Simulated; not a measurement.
**MnTlF3: parallel and opposed starts**

Does MnTlF3 prefer parallel or opposed moments?

Calculated with an electronic-structure code; LDA with U = 4 eV on Mn d; plane-wave spin-polarised DFT, collinear, default PAW files, self-consistent single point.

Report form: the programs' logs are mostly left out.

### Step 1. The structure

Symmetry: Cm, No. 8, monoclinic system. The conventional cell has a = 5.991 Å, b = 5.990 Å, c = 4.234 Å, α = 90.00°, β = 90.03°, γ = 90.00°. Mn has 6 F at 2.12 Å nearest. Nearest to Tl lie 12 F at 2.96 to 3.03 Å. F has 2 Mn at 2.12 Å nearest. Nearest to F lie 2 Mn at 2.12 Å. Farther neighbours and most contacts between anions are not listed.

As a file:

```cif
data_structure
_symmetry_space_group_name_H-M 'Cm'
_symmetry_Int_Tables_number 8
_cell_length_a 5.9906
_cell_length_b 5.9902
_cell_length_c 4.2337
_cell_angle_alpha 90.000
_cell_angle_beta 90.025
_cell_angle_gamma 90.000
_cell_volume 151.92
loop_
_atom_site_label
_atom_site_type_symbol
_atom_site_symmetry_multiplicity
_atom_site_Wyckoff_symbol
_atom_site_fract_x
_atom_site_fract_y
_atom_site_fract_z
_atom_site_occupancy
Mn1 Mn 2 a 0.49777 0.00000 0.48809 1
Tl1 Tl 2 a 0.99552 0.00000 0.99068 1
F1 F 4 b 0.74780 0.74972 0.48642 1
F2 F 2 a 0.50078 0.00000 0.98767 1
```

### Step 2. Run 1 (ferro +)

The first start has every moment pointing the same way.

Contents of input.yaml:

```yaml
crystal:
  lattice:
    - [2.9952884979, -2.9950937515, 0.0]
    - [2.9952884979, 2.9950937515, 0.0]
    - [-0.0018581526, 0.0, 4.2336875318]
  atoms:
    - { symbol: Mn, position: [0.4977693, 0.4977693, 0.48808947], spin: 4.5 }
    - { symbol: Tl, position: [0.99551631, 0.99551631, 0.9906768] }
    - { symbol: F, position: [0.99807634, 0.49752358, 0.48642039] }
    - { symbol: F, position: [0.50078372, 0.50078372, 0.98767386] }
    - { symbol: F, position: [0.49752358, 0.99807634, 0.48642039] }
magnetization:
  spin_polarized: true
kpoints:
  mp_grid: { grid: [6, 6, 6] }
hamiltonian:
  xc: lda
  hubbard:
    sites: [{ species: Mn, l: d, u_eff: 4.0 }]
    projectors: ortho-atomic
scf:
  occupations: { method: fermi_dirac, width: 0.05 }
checkpoint:
  write: ground.run
  compress: false
  write_wavefunctions: false
  write_every: 100000
output:
  write_density: true
  write_potential: true
  elf: true
  volumetric_format: npy
```

The run is started by

```bash
> dft run input.yaml --threads 4 --pin off --max-ram 8192MiB --backend cpu --events-out ev --progress --plain --runs-dir out
```

The job ended after 15 s (4 threads of Arm Neoverse V2, shared host; peak memory 0.55 GiB; 56 s of CPU time).

Site moment by atom:

```csv
atom,site moment (μB)
Mn1,4.22
Tl2,0.00
F3,0.05
F4,0.05
F5,0.05
```

The run ends ferromagnetic, with moments up to 4.22 μB.

Spin density in the ac plane of the conventional cell at fractional y = 0.000, with atoms of Mn and Tl and F within 0.2 Å of it.

Ten even steps from '0' (0.0 e/Å³) to '9' (7.5 e/Å³), each cell a mean:
```
00000000000000000
00000000000000000
00000000000000000
00000000000000000
00000001320000000
00000004961000000
00000003851000000
00000001210000000
00000000000000000
00000000000000000
00000000000000000
00000000000000000
```
Columns run along a (6.0 Å), rows up along c (4.2 Å), edges of the conventional cell, whose origin can differ from the input's. Atoms in or near the plane, at fractional coordinates: Mn at (0.50, 0.49), Tl at (0.00, 0.99), F at (0.50, 0.99).

Valence density in the ac plane of the conventional cell at fractional y = 0.000, with atoms of Mn and Tl and F within 0.2 Å of it. It is the smooth field of the valence electrons, not physical close to the nuclei.

Ten steps, logarithmic in the rise over the least value, from '0' (0 e/Å³) to '9' (22 e/Å³), each cell a mean:
```
76410026874101357
54310014552100245
32100001221000123
11000012331000001
00000025763100000
00000148995100000
00000137985100000
00000025663100000
11000002221000011
43100012221000123
65310024653101246
76410036874101357
```
Columns run along a (6.0 Å), rows up along c (4.2 Å), edges of the conventional cell, whose origin can differ from the input's. Atoms in or near the plane, at fractional coordinates: Mn at (0.50, 0.49), Tl at (0.00, 0.99), F at (0.50, 0.99).

ELF in the ac plane of the conventional cell at fractional y = 0.000, with atoms of Mn and Tl and F within 0.2 Å of it. It is the smooth field of the valence electrons, not physical close to the nuclei.

Ten even steps from '0' (0.02) to '9' (0.85), each cell a mean:
```
02431279788402430
24430158887202443
44310013332001244
32100001221000123
10000025763100001
00000037995100000
00000037985100000
11000014652000001
43100001211000123
44320024443101344
13430158887302442
01431279689402420
```
Columns run along a (6.0 Å), rows up along c (4.2 Å), edges of the conventional cell, whose origin can differ from the input's. Atoms in or near the plane, at fractional coordinates: Mn at (0.50, 0.49), Tl at (0.00, 0.99), F at (0.50, 0.99).

### Step 3. Run 2 (antiferro q=(1/2,1/2,1/2) +−)

Wavevectors q are in fractions of the reciprocal vectors of the first cell as typed.

Now an order with opposed moments, at the same cutoff and smearing.

To compare like with like, the orbital state of the lowest run so far is carried over.

The cell is doubled to 10 atoms to hold this order.

Contents of input.yaml:

```yaml
crystal:
  lattice:
    - [5.9905769958, -5.990187503, 0.0]
    - [5.9905769958, 0.0, 0.0]
    - [2.9934303453, -2.9950937515, 4.2336875318]
  atoms:
    - { symbol: Mn, position: [0.755955265, 0.4977693, 0.48808947], spin: 4.5 }
    - { symbol: Mn, position: [0.255955265, 0.4977693, 0.48808947], spin: -4.5 }
    - { symbol: Tl, position: [0.5046616, 0.99551631, 0.9906768] }
    - { symbol: Tl, position: [0.0046616, 0.99551631, 0.9906768] }
    - { symbol: F, position: [0.007066185, 0.49752358, 0.48642039] }
    - { symbol: F, position: [0.507066185, 0.49752358, 0.48642039] }
    - { symbol: F, position: [0.50616307, 0.50078372, 0.98767386] }
    - { symbol: F, position: [0.00616307, 0.50078372, 0.98767386] }
    - { symbol: F, position: [0.506513425, 0.99807634, 0.48642039] }
    - { symbol: F, position: [0.006513425, 0.99807634, 0.48642039] }
magnetization:
  spin_polarized: true
kpoints:
  mp_grid: { grid: [3, 6, 6] }
hamiltonian:
  xc: lda
  hubbard:
    occupation_matrices:
      a0_more:
        matrix:
          - [0.9941, 0.0, 0.0, 0.0, 0.0]
          - [0.0, 0.998, 0.0, 0.0, 0.0]
          - [0.0, 0.0, 0.998, 0.0, 0.0]
          - [0.0, 0.0, 0.0, 0.998, 0.0]
          - [0.0, 0.0, 0.0, 0.0, 0.9942]
      a0_less:
        matrix:
          - [0.078, 0.0, 0.0, 0.0, 0.0]
          - [0.0, 0.0268, 0.0, 0.0, 0.0]
          - [0.0, 0.0, 0.0268, 0.0, 0.0]
          - [0.0, 0.0, 0.0, 0.0267, 0.0]
          - [0.0, 0.0, 0.0, 0.0, 0.0779]
    sites:
      - { site: 0, l: d, u_eff: 4.0, starting_ns: [{ spin: up, occupation_matrix: a0_more }, { spin: down, occupation_matrix: a0_less }] }
      - { site: 1, l: d, u_eff: 4.0, starting_ns: [{ spin: up, occupation_matrix: a0_less }, { spin: down, occupation_matrix: a0_more }] }
    projectors: ortho-atomic
scf:
  occupations: { method: fermi_dirac, width: 0.05 }
  lower_state_search: "off"
checkpoint:
  write: ground.run
  compress: false
  write_wavefunctions: false
  write_every: 100000
```

The job ended after 10 s (4 threads; peak memory 0.84 GiB; 39 s of CPU time).

Site moment by atom:

```csv
atom,site moment (μB)
Mn1,4.20
Mn2,-4.20
Tl3,0.00
Tl4,0.00
F5,0.00
F6,0.00
F7,0.00
F8,0.00
F9,0.00
F10,0.00
```

The run ends antiferromagnetic, with moments up to 4.20 μB, 5.40 meV an atom below the first run in free energy.

### Step 4. Start 3: antiferro q=(0,1/2,1/2) +−

The density is converged from the given moments; the state reached depends on that start.

To compare like with like, the orbital state of the lowest run so far is carried over.

This order needs a doubled cell of 10 atoms.

This run holds the same structure in another cell (a 8.472 → 4.236 Å, b 5.991 → 8.472 Å, α 60.0 → 45.0°, β 45.0 → 90.0°, γ 45.0 → 90.0°).

Contents of input.yaml:

```yaml
crystal:
  lattice:
    - [2.9952884979, -2.9950937515, 0.0]
    - [5.9905769958, 5.990187503, 0.0]
    - [2.9934303453, 2.9950937515, 4.2336875318]
  atoms:
    - { symbol: Mn, position: [0.4977693, 0.004839915, 0.48808947], spin: 4.5 }
    - { symbol: Mn, position: [0.4977693, 0.504839915, 0.48808947], spin: -4.5 }
    - { symbol: Tl, position: [0.99551631, 0.002419755, 0.9906768] }
    - { symbol: Tl, position: [0.99551631, 0.502419755, 0.9906768] }
    - { symbol: F, position: [0.99807634, 0.005551595, 0.48642039] }
    - { symbol: F, position: [0.99807634, 0.505551595, 0.48642039] }
    - { symbol: F, position: [0.50078372, 0.75655493, 0.98767386] }
    - { symbol: F, position: [0.50078372, 0.25655493, 0.98767386] }
    - { symbol: F, position: [0.49752358, 0.255827975, 0.48642039] }
    - { symbol: F, position: [0.49752358, 0.755827975, 0.48642039] }
magnetization:
  spin_polarized: true
kpoints:
  mp_grid: { grid: [6, 3, 6] }
hamiltonian:
  xc: lda
  hubbard:
    occupation_matrices:
      a0_more:
        matrix:
          - [0.9935, 0.0, 0.0, 0.0, 0.0]
          - [0.0, 0.998, 0.0, 0.0, 0.0]
          - [0.0, 0.0, 0.998, 0.0, 0.0]
          - [0.0, 0.0, 0.0, 0.998, 0.0]
          - [0.0, 0.0, 0.0, 0.0, 0.9935]
      a0_less:
        matrix:
          - [0.0842, 0.0, 0.0, 0.0, 0.0]
          - [0.0, 0.0274, 0.0, 0.0, 0.0]
          - [0.0, 0.0, 0.0274, 0.0, 0.0]
          - [0.0, 0.0, 0.0, 0.0274, 0.0]
          - [0.0, 0.0, 0.0, 0.0, 0.084]
    sites:
      - { site: 0, l: d, u_eff: 4.0, starting_ns: [{ spin: up, occupation_matrix: a0_more }, { spin: down, occupation_matrix: a0_less }] }
      - { site: 1, l: d, u_eff: 4.0, starting_ns: [{ spin: up, occupation_matrix: a0_less }, { spin: down, occupation_matrix: a0_more }] }
    projectors: ortho-atomic
scf:
  occupations: { method: fermi_dirac, width: 0.05 }
  lower_state_search: "off"
checkpoint:
  write: ground.run
  compress: false
  write_wavefunctions: false
  write_every: 100000
```

Run time: 16 s. Hardware: 4 threads; peak memory 1 GiB.

Site moment by atom:

```csv
atom,site moment (μB)
Mn1,4.21
Mn2,-4.21
Tl3,0.00
Tl4,0.00
F5,0.05
F6,-0.05
F7,0.00
F8,0.00
F9,0.00
F10,0.00
```

The run ends antiferromagnetic, with moments up to 4.21 μB, 3.84 meV an atom below the first run in free energy.

### Step 5. Run 4 (antiferro q=(0,0,1/2) +−)

The shells start from the occupation matrices of the lowest run so far, in the hope that the orders share one orbital state.

This order needs a doubled cell of 10 atoms.

This run holds the same structure in another cell (b 8.472 → 4.236 Å, c 5.988 → 8.467 Å, α 45.0 → 90.0°).

input.yaml, the sections that differ from step 4:

```yaml
crystal:
  lattice:
    - [2.9952884979, -2.9950937515, 0.0]
    - [2.9952884979, 2.9950937515, 0.0]
    - [-0.0037163052, 0.0, 8.4673750636]
  atoms:
    - { symbol: Mn, position: [0.4977693, 0.4977693, 0.244044735], spin: 4.5 }
    - { symbol: Mn, position: [0.4977693, 0.4977693, 0.744044735], spin: -4.5 }
    - { symbol: Tl, position: [0.99551631, 0.99551631, 0.4953384] }
    - { symbol: Tl, position: [0.99551631, 0.99551631, 0.9953384] }
    - { symbol: F, position: [0.99807634, 0.49752358, 0.243210195] }
    - { symbol: F, position: [0.99807634, 0.49752358, 0.743210195] }
    - { symbol: F, position: [0.50078372, 0.50078372, 0.49383693] }
    - { symbol: F, position: [0.50078372, 0.50078372, 0.99383693] }
    - { symbol: F, position: [0.49752358, 0.99807634, 0.243210195] }
    - { symbol: F, position: [0.49752358, 0.99807634, 0.743210195] }
kpoints:
  mp_grid: { grid: [6, 6, 3] }
# magnetization, hamiltonian, scf, checkpoint: as in step 4
```

Elapsed: 10 s, on 4 threads; peak memory 0.8 GiB; 41 s of CPU time.

The run ends antiferromagnetic, with moments up to 4.21 μB, 2.07 meV an atom below the first run in free energy.

### Step 6. Order 5, typed as ferro +

The same order again, its shells started from the orbital state of the lowest run.

Contents of input.yaml:

```yaml
crystal:
  lattice:
    - [2.9952884979, -2.9950937515, 0.0]
    - [2.9952884979, 2.9950937515, 0.0]
    - [-0.0018581526, 0.0, 4.2336875318]
  atoms:
    - { symbol: Mn, position: [0.4977693, 0.4977693, 0.48808947], spin: 4.5 }
    - { symbol: Tl, position: [0.99551631, 0.99551631, 0.9906768] }
    - { symbol: F, position: [0.99807634, 0.49752358, 0.48642039] }
    - { symbol: F, position: [0.50078372, 0.50078372, 0.98767386] }
    - { symbol: F, position: [0.49752358, 0.99807634, 0.48642039] }
magnetization:
  spin_polarized: true
kpoints:
  mp_grid: { grid: [6, 6, 6] }
hamiltonian:
  xc: lda
  hubbard:
    occupation_matrices:
      a0_more:
        matrix:
          - [0.9935, 0.0, 0.0, 0.0, 0.0]
          - [0.0, 0.998, 0.0, 0.0, 0.0]
          - [0.0, 0.0, 0.998, 0.0, 0.0]
          - [0.0, 0.0, 0.0, 0.998, 0.0]
          - [0.0, 0.0, 0.0, 0.0, 0.9935]
      a0_less:
        matrix:
          - [0.0842, 0.0, 0.0, 0.0, 0.0]
          - [0.0, 0.0274, 0.0, 0.0, 0.0]
          - [0.0, 0.0, 0.0274, 0.0, 0.0]
          - [0.0, 0.0, 0.0, 0.0274, 0.0]
          - [0.0, 0.0, 0.0, 0.0, 0.084]
    sites:
      - { site: 0, l: d, u_eff: 4.0, starting_ns: [{ spin: up, occupation_matrix: a0_more }, { spin: down, occupation_matrix: a0_less }] }
    projectors: ortho-atomic
scf:
  occupations: { method: fermi_dirac, width: 0.05 }
  lower_state_search: "off"
checkpoint:
  write: ground.run
  compress: false
  write_wavefunctions: false
  write_every: 100000
```

It took 13 s on 4 threads; peak memory 0.55 GiB; 48 s of CPU time.

The run ends ferromagnetic, with moments up to 4.22 μB.

It ends on the same state as the earlier run of this order.

### Step 7. Ranking

Lowest of the starts tried; no proof of the ground state. Ranking, by row:

```csv
typed order,final state,order kept,energy over the lowest (meV an atom),energy (meV a magnetic atom),largest moment (μB),net moment (μB a cell),atoms
"antiferro q=(1/2,1/2,1/2) +-",antiferromagnetic,yes,0,0,4.199,0,10
"antiferro q=(0,1/2,1/2) +-",antiferromagnetic,yes,1.56,7.798,4.205,0,10
"antiferro q=(0,0,1/2) +-",antiferromagnetic,yes,3.328,16.64,4.212,0,10
ferro +,ferromagnetic,yes,5.4,27,4.22,5,5
```

### Step 8. Check by the couplings

Couplings from a run on the lowest state (constrained moments), the nearest shells, then any above a tenth of the largest J:

```csv
pair,distance (Å),mean J (meV),range within the shell (meV)
Mn–Mn,4.23,-2.14,0.032
Mn–Mn,5.99,-0.0538,0
Mn–Mn,7.33,-0.00726,0
Mn–Mn,8.47,0.00325,0
Mn–Mn,9.47,-7.0e-4,0
```

With E = −Σ J e·e over ordered pairs, summed pair by pair out to 10.38 Å, the orders cost (meV a magnetic atom):

```csv
typed order,self-consistent,from the couplings
"antiferro q=(1/2,1/2,1/2) +-",0.0,0.0
"antiferro q=(0,1/2,1/2) +-",7.8,7.9
"antiferro q=(0,0,1/2) +-",16.6,16.4
ferro +,27.0,25.9
```

### Step 9. What came out

| Item | Value |
| --- | --- |
| lowest state found | antiferromagnetic (typed antiferro q=(1/2,1/2,1/2) +−) |
| largest site moment in that state | 4.20 μB |
| net moment a cell in that state | 0 μB |
| next state | antiferromagnetic, 7.80 meV a magnetic atom higher |

What this shows: Of the runs that finished, the antiferromagnetic state from the start «antiferro q=(1/2,1/2,1/2) +−» lies lowest, with moments up to 4.20 μB, 7.8 meV a magnetic atom below the next, another antiferromagnetic state. The moments on Mn change by no more than 1 % between the orders, so they keep their size. The couplings rank the orders as the self-consistent runs do; the largest miss is 1.14 meV, on an order at 27.0 meV.

What this leaves open: Only 4 distinct collinear end states were compared; further patterns, canted and longer-period orders are not in the ranking. The cell is a computed entry of a database, at its computed volume; whether it is the phase that this substance takes at low temperature was not checked, so the results belong to this structure alone. The program's own search for lower states was off in the run that this rests on.

[Logs and program files are shortened in this print: banners, set-up blocks, solver, clock and traceback lines can be left out without a mark of their own.]

[Logs are printed without paths, hosts, clocks, repeated set-up lines and the standing remarks that a program may print on its own settings, such as how far it seeks lower states.]

[Hosts, paths, dates, database ids (printed as entryN), source tags and the programs' standing remarks are cut or masked in the printed files.]

[Where a cell is said to come from a database of computed structures, the database is the Materials Project.]
